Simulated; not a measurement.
# What KCdF3 (Pm-3m) distorts into

Wanted: the energy along a soft mode of KCdF3 (Pm-3m) and the structure at the end.

Main program and level: unnamed code; DFT PBEsol, scalar-relativistic, plane waves, PAW; PAW set soft_1.

## Step 1: Set-up

Symmetry: Pm-3m, No. 221, cubic system. Conventional cell: a = 4.385 Å, b = 4.385 Å, c = 4.385 Å, α = 90.00°, β = 90.00°, γ = 90.00°. K has 12 F at 3.10 Å nearest. Cd has 6 F at 2.19 Å nearest. Nearest to F lie 2 Cd at 2.19 Å and 4 K at 3.10 Å. Farther neighbours and most contacts between anions are not listed.

## Step 2: The dispersion

The cell comes from relaxations at this level that are not shown. Stability and thermal properties need the whole zone. Linear response on a 4×4×4 q mesh gives force constants as far as a supercell of that size would, and the tensors from the zone-centre run are typed in so that the long-range dipole term is interpolated apart.

File input.yaml:

```yaml
crystal:
  lattice:
    - [4.3853585298, 0.0, 0.0]
    - [0.0, 4.3853585298, 0.0]
    - [0.0, 0.0, 4.3853585298]
  atoms:
    - { symbol: K, position: [0.0, 0.0, 0.0] }
    - { symbol: Cd, position: [0.5, 0.5, 0.5] }
    - { symbol: F, position: [0.0, 0.5, 0.5] }
    - { symbol: F, position: [0.5, 0.0, 0.5] }
    - { symbol: F, position: [0.5, 0.5, 0.0] }
kpoints:
  mp_grid: { grid: [8, 8, 8] }
hamiltonian:
  xc: pbesol
  pseudopotentials: { kind: paw, paw: { folder: soft_1 }, xc_functional: pbe }
scf:
  occupations: { method: fixed }
output:
  eigenvalues: true
phonons:
  method: dfpt
  qmesh: [4, 4, 4]
  temperatures: { t_max: 1000, t_step: 50 }
  qpath:
    path:
      - [[0.0, 0.0, 0.0], [0.0, 0.5, 0.0], [0.5, 0.5, 0.0], [0.0, 0.0, 0.0], [0.5, 0.5, 0.5], [0.0, 0.5, 0.0]]
      - [[0.5, 0.5, 0.5], [0.5, 0.5, 0.0]]
    npoints: 10
  non_analytic_term:
    high_frequency_dielectric_tensor: [[2.3682, 0.0, 0.0], [0.0, 2.3682, 0.0], [0.0, 0.0, 2.3682]]
    born_effective_charges:
      - { species: K, tensor: [[1.1973, 0.0, 0.0], [0.0, 1.1973, 0.0], [0.0, 0.0, 1.1973]] }
      - { species: Cd, tensor: [[2.324, 0.0, 0.0], [0.0, 2.324, 0.0], [0.0, 0.0, 2.324]] }
      - { species: F, tensor: [[-1.7887, 0.0, 0.0], [0.0, -0.8663, 0.0], [0.0, 0.0, -0.8663]] }
      - { species: F, tensor: [[-0.8663, 0.0, 0.0], [0.0, -1.7887, 0.0], [0.0, 0.0, -0.8663]] }
      - { species: F, tensor: [[-0.8663, 0.0, 0.0], [0.0, -0.8663, 0.0], [0.0, 0.0, -1.7887]] }
    source: "zone-centre run at this cell"
```

Command:

```sh
$ dft run input.yaml --threads 4 --pin off --max-ram 10240MiB --backend cpu --events-out ev --progress --plain --runs-dir out
```

Numbers of over 12 decimals in the logs are rounded to 6 here.

Output:

```text
Engine: dft, aarch64-unknown-linux-gnu
Pseudopotentials: kind: paw
Pseudopotential: K, paw, valence charge 9, recommended cutoff 420 eV (normal), soft_1/K.paw
Pseudopotential: Cd, paw, valence charge 20, recommended cutoff 420 eV (normal), soft_1/Cd.paw
Pseudopotential: F, paw, valence charge 7, recommended cutoff 420 eV (normal), soft_1/F.paw
Functional definition: PBEsol
  exchange = pbesol_x
  correlation = pbesol_c
Crystal: 5 atoms, lattice volume = 84.336 Å³
Basis set: ecut = 420 eV, 1647 PW (Γ), exchange–correlation on 60×60×60 points (8 copies of the dense FFT grid, shifted against one another)
Bands: 30, of which v1, the nominal top of the filled ones, is band 25 counted from 1 (24 counted from 0)
Symmetry: 48 space group operations
k-points: 35 of 512
Non-local potential: K, projectors of the file, l = 0: 3, l = 1: 2, l = 2: 2
Non-local potential: Cd, projectors of the file, l = 0: 3, l = 1: 2, l = 2: 2, l = 3: 1
Non-local potential: F, projectors of the file, l = 0: 2, l = 1: 2, l = 2: 1
PAW form: soft (Blöchl's): semilocal exchange-correlation on the pseudo side does not see the compensation charge
PAW frozen core: K, regenerated for the run's functional, and the local potential with it (the file was generated under x = pbe(κ = 0.804, μ = 0.219515), c = pbe(β = 0.066725))
PAW frozen core: Cd, regenerated for the run's functional, and the local potential with it (the file was generated under x = pbe(κ = 0.804, μ = 0.219515), c = pbe(β = 0.066725))
PAW frozen core: F, regenerated for the run's functional, and the local potential with it (the file was generated under x = pbe(κ = 0.804, μ = 0.219515), c = pbe(β = 0.066725))
PAW one-centre angular grid: K, 110 points (default); XC on 64 Gauss nodes
PAW one-centre angular grid: Cd, 590 points (default); XC on 64 Gauss nodes
PAW one-centre angular grid: F, 110 points (default); XC on 64 Gauss nodes
Initial density: superposition of atomic densities (chi_scale 0.1, normalization cell, long waves kept (reshape's long-wave potential 0.00 eV rms))
Initial wavefunctions: pseudopotential atomic-orbital guess
Functional: x = pbesol(κ = 0.804, μ = 0.123457), c = pbesol(β = 0.046)
SCF iter   1: F=—  HF=-12114.354701 eV  |F-HF|=—  |Δ(HF+E_count)|=         —  Δρ=2.08e-1  dr2=3.07e1  ethr=3.10e-3  ⟨swp⟩=4.4  Hψ=3814  notcnv=0  defer=66
preconditioner: auto → Resta (q_TF=auto, 2.501 Å⁻¹)  ε∞=3.9  [insulator: Δε(μ)=0.662 eV  Ē_g=14.906 eV  n_scr=26 (ndim 8)  ℏωp=25.6 eV  f_vac=0.069  ε∞_Penn≈3.9]
SCF iter   2: F=—  HF=-12105.863084 eV  |F-HF|=—  |Δ(HF+E_count)|=    8.49e0  Δρ=7.21e-2  dr2=2.54e0  ethr=3.10e-3  ⟨swp⟩=3.9  Hψ=2828  notcnv=0  defer=92
SCF iter   3: F=—  HF=-12105.263606 eV  |F-HF|=—  |Δ(HF+E_count)|=   5.99e-1  Δρ=2.21e-2  dr2=4.88e-1  ethr=3.10e-3  ⟨swp⟩=2.0  Hψ=2146  notcnv=0  defer=59
SCF iter   4: F=—  HF=-12105.118534 eV  |F-HF|=—  |Δ(HF+E_count)|=   1.45e-1  Δρ=5.98e-3  dr2=4.24e-2  ethr=9.76e-4  ⟨swp⟩=2.7  Hψ=1912  notcnv=0  defer=92
SCF iter   5: F=—  HF=-12105.114991 eV  |F-HF|=—  |Δ(HF+E_count)|=   3.54e-3  Δρ=2.08e-3  dr2=3.58e-3  ethr=8.47e-5  ⟨swp⟩=2.3  Hψ=1926  notcnv=0  defer=97
SCF iter   6: F=—  HF=-12105.116637 eV  |F-HF|=—  |Δ(HF+E_count)|=   1.65e-3  Δρ=5.35e-4  dr2=1.77e-4  ethr=7.16e-6  ⟨swp⟩=2.9  Hψ=1862  notcnv=0  defer=99
SCF iter   7: F=—  HF=-12105.116761 eV  |F-HF|=—  |Δ(HF+E_count)|=   1.24e-4  Δρ=6.42e-5  dr2=2.67e-6  ethr=3.53e-7  ⟨swp⟩=2.0  Hψ=1916  notcnv=0  defer=97
SCF iter   8: F=—  HF=-12105.116769 eV  |F-HF|=—  |Δ(HF+E_count)|=   8.22e-6  Δρ=1.22e-5  dr2=1.14e-7  ethr=5.35e-9  ⟨swp⟩=2.0  Hψ=1698  notcnv=0  defer=55
SCF iter   9: F=—  HF=-12105.116770 eV  |F-HF|=—  |Δ(HF+E_count)|=   5.94e-7  Δρ=2.20e-6  dr2=4.76e-9  ethr=2.29e-10  ⟨swp⟩=2.0  Hψ=1733  notcnv=0  defer=66
SCF iter  10: F=—  HF=-12105.116770 eV  |F-HF|=—  |Δ(HF+E_count)|=   2.54e-8  Δρ=5.39e-7  dr2=3.54e-10  ethr=9.53e-12  ⟨swp⟩=2.0  Hψ=1695  notcnv=0  defer=71
SCF iter  11: F=—  HF=-12105.116770 eV  |F-HF|=—  |Δ(HF+E_count)|=  6.44e-10  Δρ=3.55e-7  dr2=7.73e-11  ethr=1.00e-12  ⟨swp⟩=2.0  Hψ=1625  notcnv=0  defer=71
SCF iter  12: F=-12105.116770 eV  HF=-12105.116770 eV  |F-HF|=3.64e-12  |Δ(HF+E_count)|=  1.46e-11  Δρ=8.08e-8  dr2=4.75e-12  ethr=1.00e-12  ⟨swp⟩=10.8  Hψ=5961  notcnv=0
SCF 1 converged in 12 iterations: F = -12105.116770 eV  dr2 = 4.75e-12
  greatest PAW one-centre occupation: 1.000 electrons in one spin orbital (limit 2), on the Cd atom at site 1 (counted from 0), in its partial waves of l = 1
NSCF: frozen V_eff on 35 k-points
NSCF: frozen V_eff on 125 k-points
DFPT response loops at q = (0, 0, 0) (fractional): preconditioner auto → none (the input reference at scf.mixing.eps_inf says where Resta's filter doesn't serve); β = 0.50; Broyden in place of MSR1
NSCF: frozen V_eff on 400 k-points
DFPT response loops at q = (0, 0, 0.25) (fractional): mixed as the last ones told, above
NSCF: frozen V_eff on 250 k-points
DFPT response loops at q = (0, 0, -0.5) (fractional): mixed as the last ones told, above
NSCF: frozen V_eff on 640 k-points
DFPT response loops at q = (0, 0.25, 0.25) (fractional): mixed as the last ones told, above
NSCF: frozen V_eff on 400 k-points
DFPT response loops at q = (0, 0.25, -0.5) (fractional): mixed as the last ones told, above
NSCF: frozen V_eff on 250 k-points
DFPT response loops at q = (0, -0.5, -0.5) (fractional): mixed as the last ones told, above
NSCF: frozen V_eff on 1024 k-points
DFPT response loops at q = (0.25, 0.25, 0.25) (fractional): mixed as the last ones told, above
NSCF: frozen V_eff on 640 k-points
DFPT response loops at q = (0.25, 0.25, -0.5) (fractional): mixed as the last ones told, above
NSCF: frozen V_eff on 400 k-points
DFPT response loops at q = (0.25, -0.5, -0.5) (fractional): mixed as the last ones told, above
NSCF: frozen V_eff on 250 k-points
DFPT response loops at q = (-0.5, -0.5, -0.5) (fractional): mixed as the last ones told, above
SCF converged after 12 iterations
Free energy (F): -12105.116770 eV
Harris-Foulkes:  -12105.116770 eV  (|F-HF|=3.64e-12)
Internal energy: -12105.116770 eV  (E = F + TS)
E sigma→0 (E₀):  -12105.116770 eV
Fermi energy:    3.943391 eV
--- Per-component energies (eV) ---
  E_band       = -697.681806
  E_kinetic    = 1286.147212
  E_local      = -6505.914962  (includes V_loc(G=0)·N_el)
  E_nonlocal   = 402.929763
  E_hartree    = 2789.877393
  E_xc         = -516.046956
  E_vxc        = -652.458316  (∫ρ·V_xc dr)
  E_paw        = -5388.352051  (= ΣΔE_a)
  E_vpaw       = -808.142396  (= ΣTr[D̂ρ^β])
  E_aug_tail   = 0.002202  (compensation charges beyond the density's cutoff)
  E_ewald      = -4174.336546
  E_core_change = 0.577174  (= ΣΔE_core)
  E_smearing   = -0.000000  (= −TS)
  E_closure    = -0.000000  (closes the sum)
  Σ components = -12105.116770   (vs F -12105.116770, Δ=0.00e0)
--- Band table (eV; the first three rows and the last of 35) ---
  k-point 0: bands = [... 21 lower, 2.1032, 2.1631, 2.1631, 2.1631, 6.9032, 12.1362, 12.1362, 12.5074, ... 1 higher]
  k-point 1: bands = [... 21 lower, 2.1114, 2.1256, 2.1738, 2.1738, 7.1701, 12.1583, 12.2339, 12.5995, ... 1 higher]
  k-point 2: bands = [... 21 lower, 2.1096, 2.1096, 2.2236, 2.2236, 7.8869, 11.8975, 12.4788, 13.1197, ... 1 higher]
  k-point 34: bands = [... 21 lower, 2.5232, 2.5232, 3.9434, 3.9434, 11.5804, 11.5804, 11.5804, 12.7265, ... 1 higher]
--- Phonons (Γ-DFPT): 4 representative perturbations + reference (Σ response iterations 13) ---
  ASR residual: 2.261e-4 → 0.000e0 eV/Å²; symmetrization residual: 8.838e-6 eV/Å²
  ASR residual per site (eV/Å²): 3.64e-5 1.31e-5 2.26e-4 2.26e-4 2.26e-4
  Γ frequencies (cm⁻¹): -42.28 -42.28 -42.28 0.00 0.00 0.00 33.47 33.47 33.47 124.46 124.46 124.46 426.91 426.91 426.91
--- Phonons (arbitrary-q DFPT): 10 irreducible q on the 4×4×4 mesh ---
  q = [0.0000, 0.0000, 0.0000] (star 1, of the zone-centre solve; hermiticity 1.56e-6, symmetrization 1.21e-11): -42.28 -42.28 -42.28 -0.00 0.00 0.00 33.47 33.47 33.47 124.46 124.46 124.46 426.91 426.91 426.91
  q = [0.0000, 0.0000, 0.2500] (star 6, 9 solved perturbations in 1560 linear systems a pass and spin channel, the states on 200 of 512 k-point pairs; hermiticity 7.22e-7, symmetrization 1.57e-12): -37.55 -37.55 17.76 17.76 49.64 56.79 56.79 81.76 116.87 116.87 119.38 195.73 426.49 426.49 469.61
  q = [0.0000, 0.0000, -0.5000] (star 3, 9 solved perturbations in 975 linear systems a pass and spin channel, the states on 125 of 512 k-point pairs; hermiticity 1.05e-6, symmetrization 7.88e-12): -30.99 -30.99 14.69 14.69 61.44 88.97 88.97 97.93 97.93 104.79 136.70 220.14 426.08 426.08 451.20
  q = [0.0000, 0.2500, 0.2500] (star 12, 9 solved perturbations in 2460 linear systems a pass and spin channel, the states on 320 of 512 k-point pairs; hermiticity 1.07e-6, symmetrization 1.31e-13): -59.05 -38.51 -28.76 42.40 45.03 58.50 80.86 103.01 109.93 123.14 161.42 195.86 385.31 426.08 484.88
  q = [0.0000, 0.2500, -0.5000] (star 12, 15 solved perturbations on 200 of 512 k-point pairs; hermiticity 8.73e-7, symmetrization 8.70e-13): -72.36 -32.29 -8.08 10.55 45.52 83.50 93.02 93.35 113.36 155.04 163.66 213.23 364.90 425.66 480.86
  q = [0.0000, -0.5000, -0.5000] (star 3, 9 solved perturbations in 975 linear systems a pass and spin channel, the states on 125 of 512 k-point pairs; hermiticity 8.99e-7, symmetrization 7.63e-13): -96.57 -45.85 -45.85 34.26 75.39 75.39 77.22 118.77 118.77 176.73 201.36 201.36 326.59 425.24 485.15
  q = [0.2500, 0.2500, 0.2500] (star 8, 4 solved perturbations in 1376 linear systems a pass and spin channel, the states on 512 of 512 k-point pairs; hermiticity 6.26e-7, symmetrization 2.13e-12): -64.21 -52.37 -52.37 4.14 4.14 57.53 116.72 116.72 124.65 156.93 156.93 194.59 384.78 384.78 498.27
  q = [0.2500, 0.2500, -0.5000] (star 12, 9 solved perturbations in 2460 linear systems a pass and spin channel, the states on 320 of 512 k-point pairs; hermiticity 7.52e-7, symmetrization 2.81e-12): -77.52 -64.05 -51.10 -22.64 20.03 45.08 118.14 138.19 147.65 155.51 169.12 206.74 355.53 384.24 498.75
  q = [0.2500, -0.5000, -0.5000] (star 6, 9 solved perturbations in 1560 linear systems a pass and spin channel, the states on 200 of 512 k-point pairs; hermiticity 6.41e-7, symmetrization 9.06e-13): -97.10 -70.40 -70.40 3.51 3.51 21.78 137.45 150.74 150.74 174.29 195.53 195.53 326.51 372.27 503.16
  q = [-0.5000, -0.5000, -0.5000] (star 1, 4 solved perturbations in 350 linear systems a pass and spin channel, the states on 125 of 512 k-point pairs; hermiticity 8.11e-10, symmetrization 7.77e-12): -97.64 -97.64 -97.64 -20.06 -20.06 -20.06 172.38 172.38 172.38 184.52 184.52 184.52 326.42 326.42 508.67
  sum rule: each row above includes the acoustic sum rule's correction from the zone centre's row sums; it moved no ω² by more than (1.80 cm⁻¹)²
  mesh force constants: q→R imaginary residual 7.19e-19; ASR residual 2.261e-4 → 0.000e0 eV/Å²; symmetrization residual 1.243e-14 eV/Å²
  interpolated dispersion: 63 rows × 15 modes
  density of states and harmonic sums: on the 16×16×16 q-mesh, interpolated from the force constants of a 4×4×4 supercell (with the dipole–dipole term of supplied tensors)
  largest difference from the sums on the solved wave vectors: F 1.30e-1 eV, S 1.47e-4 and C_V 1.79e-5 eV/K
  zero-point energy: 0.137848 eV/cell   skipped modes (ω ≤ 0): 551, of them read as no rigid motion or as one in doubt: 548 (3.341e0 modes/cell left out, lowest -97.64 cm⁻¹)   left out of the sums: 2.23e-1 of the cell's modes: C_V's classical limit lies that fraction below 3 k_B per atom; for a crystal, a wire or a layer, F and S can be off by more, and a phonons.interpolated_qmesh denser along its periods is the remedy for the sampling
```

Elapsed: 14 min, on 4 threads of Arm Neoverse V1, shared host; peak memory 2.9 GiB.

This step gave:

* gap on the k-mesh: 2.960 eV
* volume per atom: 16.87 Å³
* sum-rule residual before enforcement: 2.26e-4 eV/Å²
* lowest frequency on the path: -97.64 cm⁻¹
* point group: m-3m
* highest frequency on the path or at a solved wavevector: 508.7 cm⁻¹
* highest optical mode at the zone centre (no LO-TO term): 426.9 cm⁻¹
* lowest optical zone-centre mode: -42.28 cm⁻¹
* lowest mode on the q mesh (acoustic modes at Γ apart): -97.64 cm⁻¹

Frequencies (cm⁻¹) solved at each irreducible wavevector; negative means imaginary. Frequencies by wavevector, by row:

| q in reciprocal lattice units | star | mode 1 | mode 2 | mode 3 | mode 4 | mode 13 | mode 14 | mode 15 |
| --- | --- | --- | --- | --- | --- | --- | --- | --- |
| 0 0 0 | 1 | -42.3 | -42.3 | -42.3 | 0 | 426.9 | 426.9 | 426.9 |
| 0 0 0.25 | 6 | -37.5 | -37.5 | 17.8 | 17.8 | 426.5 | 426.5 | 469.6 |
| 0 0 -0.5 | 3 | -31 | -31 | 14.7 | 14.7 | 426.1 | 426.1 | 451.2 |
| 0 0.25 0.25 | 12 | -59 | -38.5 | -28.8 | 42.4 | 385.3 | 426.1 | 484.9 |
| 0 0.25 -0.5 | 12 | -72.4 | -32.3 | -8.1 | 10.6 | 364.9 | 425.7 | 480.9 |
| 0 -0.5 -0.5 | 3 | -96.6 | -45.9 | -45.9 | 34.3 | 326.6 | 425.2 | 485.1 |
| 0.25 0.25 0.25 | 8 | -64.2 | -52.4 | -52.4 | 4.1 | 384.8 | 384.8 | 498.3 |
| 0.25 0.25 -0.5 | 12 | -77.5 | -64 | -51.1 | -22.6 | 355.5 | 384.2 | 498.8 |
| 0.25 -0.5 -0.5 | 6 | -97.1 | -70.4 | -70.4 | 3.5 | 326.5 | 372.3 | 503.2 |
| -0.5 -0.5 -0.5 | 1 | -97.6 | -97.6 | -97.6 | -20.1 | 326.4 | 326.4 | 508.7 |

Interpolated from a 4×4×4 q mesh, with the LO-TO term (at Γ the limit along the path; where Γ stands inside the path, tables give the limit on arrival). The phonon branches at the labelled points (cm⁻¹):

| point | branch 1 | branch 2 | branch 3 | branch 4 | branch 12 | branch 13 | branch 14 | branch 15 |
| --- | --- | --- | --- | --- | --- | --- | --- | --- |
| Γ | -42 | -42 | 0 | 0 | 185 | 427 | 427 | 485 |
| halfway | -38 | -38 | 18 | 18 | 196 | 426 | 426 | 470 |
| X | -31 | -31 | 15 | 15 | 220 | 426 | 426 | 451 |
| halfway | -72 | -32 | -8 | 11 | 213 | 365 | 426 | 481 |
| M | -97 | -46 | -46 | 34 | 201 | 327 | 425 | 485 |
| halfway | -59 | -38 | -29 | 42 | 196 | 385 | 426 | 485 |
| Γ | -42 | -42 | 0 | 0 | 185 | 427 | 427 | 485 |
| halfway | -64 | -52 | -52 | 4 | 195 | 385 | 385 | 498 |
| R | -98 | -98 | -98 | -20 | 184 | 326 | 326 | 509 |
| halfway | -78 | -64 | -51 | -23 | 207 | 356 | 384 | 499 |
| X | -31 | -31 | 15 | 15 | 220 | 426 | 426 | 451 |
| jump to R | -98 | -98 | -98 | -20 | 184 | 326 | 326 | 509 |
| halfway | -97 | -70 | -70 | 4 | 196 | 326 | 372 | 503 |
| M | -97 | -46 | -46 | 34 | 201 | 327 | 425 | 485 |

Symmetry leaves 10 wavevectors to solve. The lowest mode among them, the acoustic zeros apart, lies at q = (-0.5, -0.5, -0.5) and is imaginary, 97.6i cm⁻¹, so the energy falls along it.

## Step 3: The mode frozen in, largest atomic shift 0 Å

The mode followed lies at q = (-0.5, -0.5, -0.5) with frequency 97.6i cm⁻¹ and is 3-fold degenerate, the softest among the wavevectors solved. At small amplitude the distorted cell has space group no. 74 by a symmetry search on the positions. The undistorted cell that holds it gives the zero of energy on the same k mesh.

System of this step: KCdF3. Symmetry: Pm-3m, No. 221, cubic system. The conventional cell has a = 4.385 Å, b = 4.385 Å, c = 4.385 Å, α = 90.00°, β = 90.00°, γ = 90.00°. Nearest to K lie 12 F at 3.10 Å. Cd has 6 F at 2.19 Å nearest. F has 2 Cd at 2.19 Å and 4 K at 3.10 Å nearest. Farther neighbours and most contacts between anions are not listed.

File input.yaml:

```yaml
crystal:
  lattice:
    - [4.3853585298, 4.3853585298, 0.0]
    - [4.3853585298, 0.0, 4.3853585298]
    - [4.3853585298, 0.0, -4.3853585298]
  atoms:
    - { symbol: K, position: [0.0, 0.0, 0.0] }
    - { symbol: K, position: [0.0, 0.5, 0.5] }
    - { symbol: Cd, position: [0.5, 0.25, 0.75] }
    - { symbol: Cd, position: [0.5, 0.75, 0.25] }
    - { symbol: F, position: [0.5, 0.5, 0.0] }
    - { symbol: F, position: [0.5, 0.0, 0.5] }
    - { symbol: F, position: [0.0, 0.5, 0.0] }
    - { symbol: F, position: [0.0, 0.0, 0.5] }
    - { symbol: F, position: [0.5, 0.0, 1.0] }
    - { symbol: F, position: [0.5, 0.5, 0.5] }
kpoints:
  mp_grid: { grid: [6, 6, 6] }
hamiltonian:
  xc: pbesol
  pseudopotentials: { kind: paw, paw: { folder: soft_1 }, xc_functional: pbe }
scf:
  occupations: { method: gaussian, width: 0.02 }
output:
  forces: true
  stress: true
  eigenvalues: true
```

Output:

```text
[...]
Crystal: 10 atoms, lattice volume = 168.673 Å³
Basis set: ecut = 420 eV, 3287 PW (Γ), exchange–correlation on 90×90×90 points (8 copies of the dense FFT grid, shifted against one another)
Bands: 60, of which v1, the nominal top of the filled ones, is band 50 counted from 1 (49 counted from 0)
Symmetry: 96 space group operations
[...]
k-points: 16 of 216
[...]
k-point 0: bands = [... 46 lower, 2.5232, 2.5232, 3.9433, 3.9433, 6.9031, 11.5804, 11.5804, 11.5804, ... 4 higher]
  k-point 1: bands = [... 46 lower, 2.4617, 2.4938, 3.7709, 3.7709, 7.2491, 11.1794, 11.7893, 11.7893, ... 4 higher]
  k-point 2: bands = [... 46 lower, 2.4145, 2.4147, 3.3291, 3.3291, 8.1148, 10.3081, 12.2924, 12.2924, ... 4 higher]
  k-point 15: bands = [... 46 lower, 2.3399, 2.4430, 2.8312, 3.6218, 9.6793, 10.3086, 11.0437, 11.7039, ... 4 higher]
[key lines of the parts left out:]
SCF converged after 9 iterations
Free energy (F): -24210.233489 eV
Fermi energy:    5.423297 eV
P = ⅓ Tr σ = 0.0038 GPa (0.038 kbar)
```

Elapsed: 2.9 s, on 4 threads; peak memory 0.59 GiB.

This step gave:

```yaml
pressure: 0.003767 GPa
energy_from_the_undistorted_cell: 0 meV/atom
```

At this level the gap is 2.96 eV on the k-mesh of the self-consistent run, which can miss the band edges.

[end of part 1 of 2]

[Logs are printed without paths, hosts, clocks, repeated set-up lines and the standing remarks that a program may print on its own settings, such as how far it seeks lower states.]

[Hosts, paths, dates, database ids (printed as entryN), source tags and the programs' standing remarks are cut or masked in the printed files.]
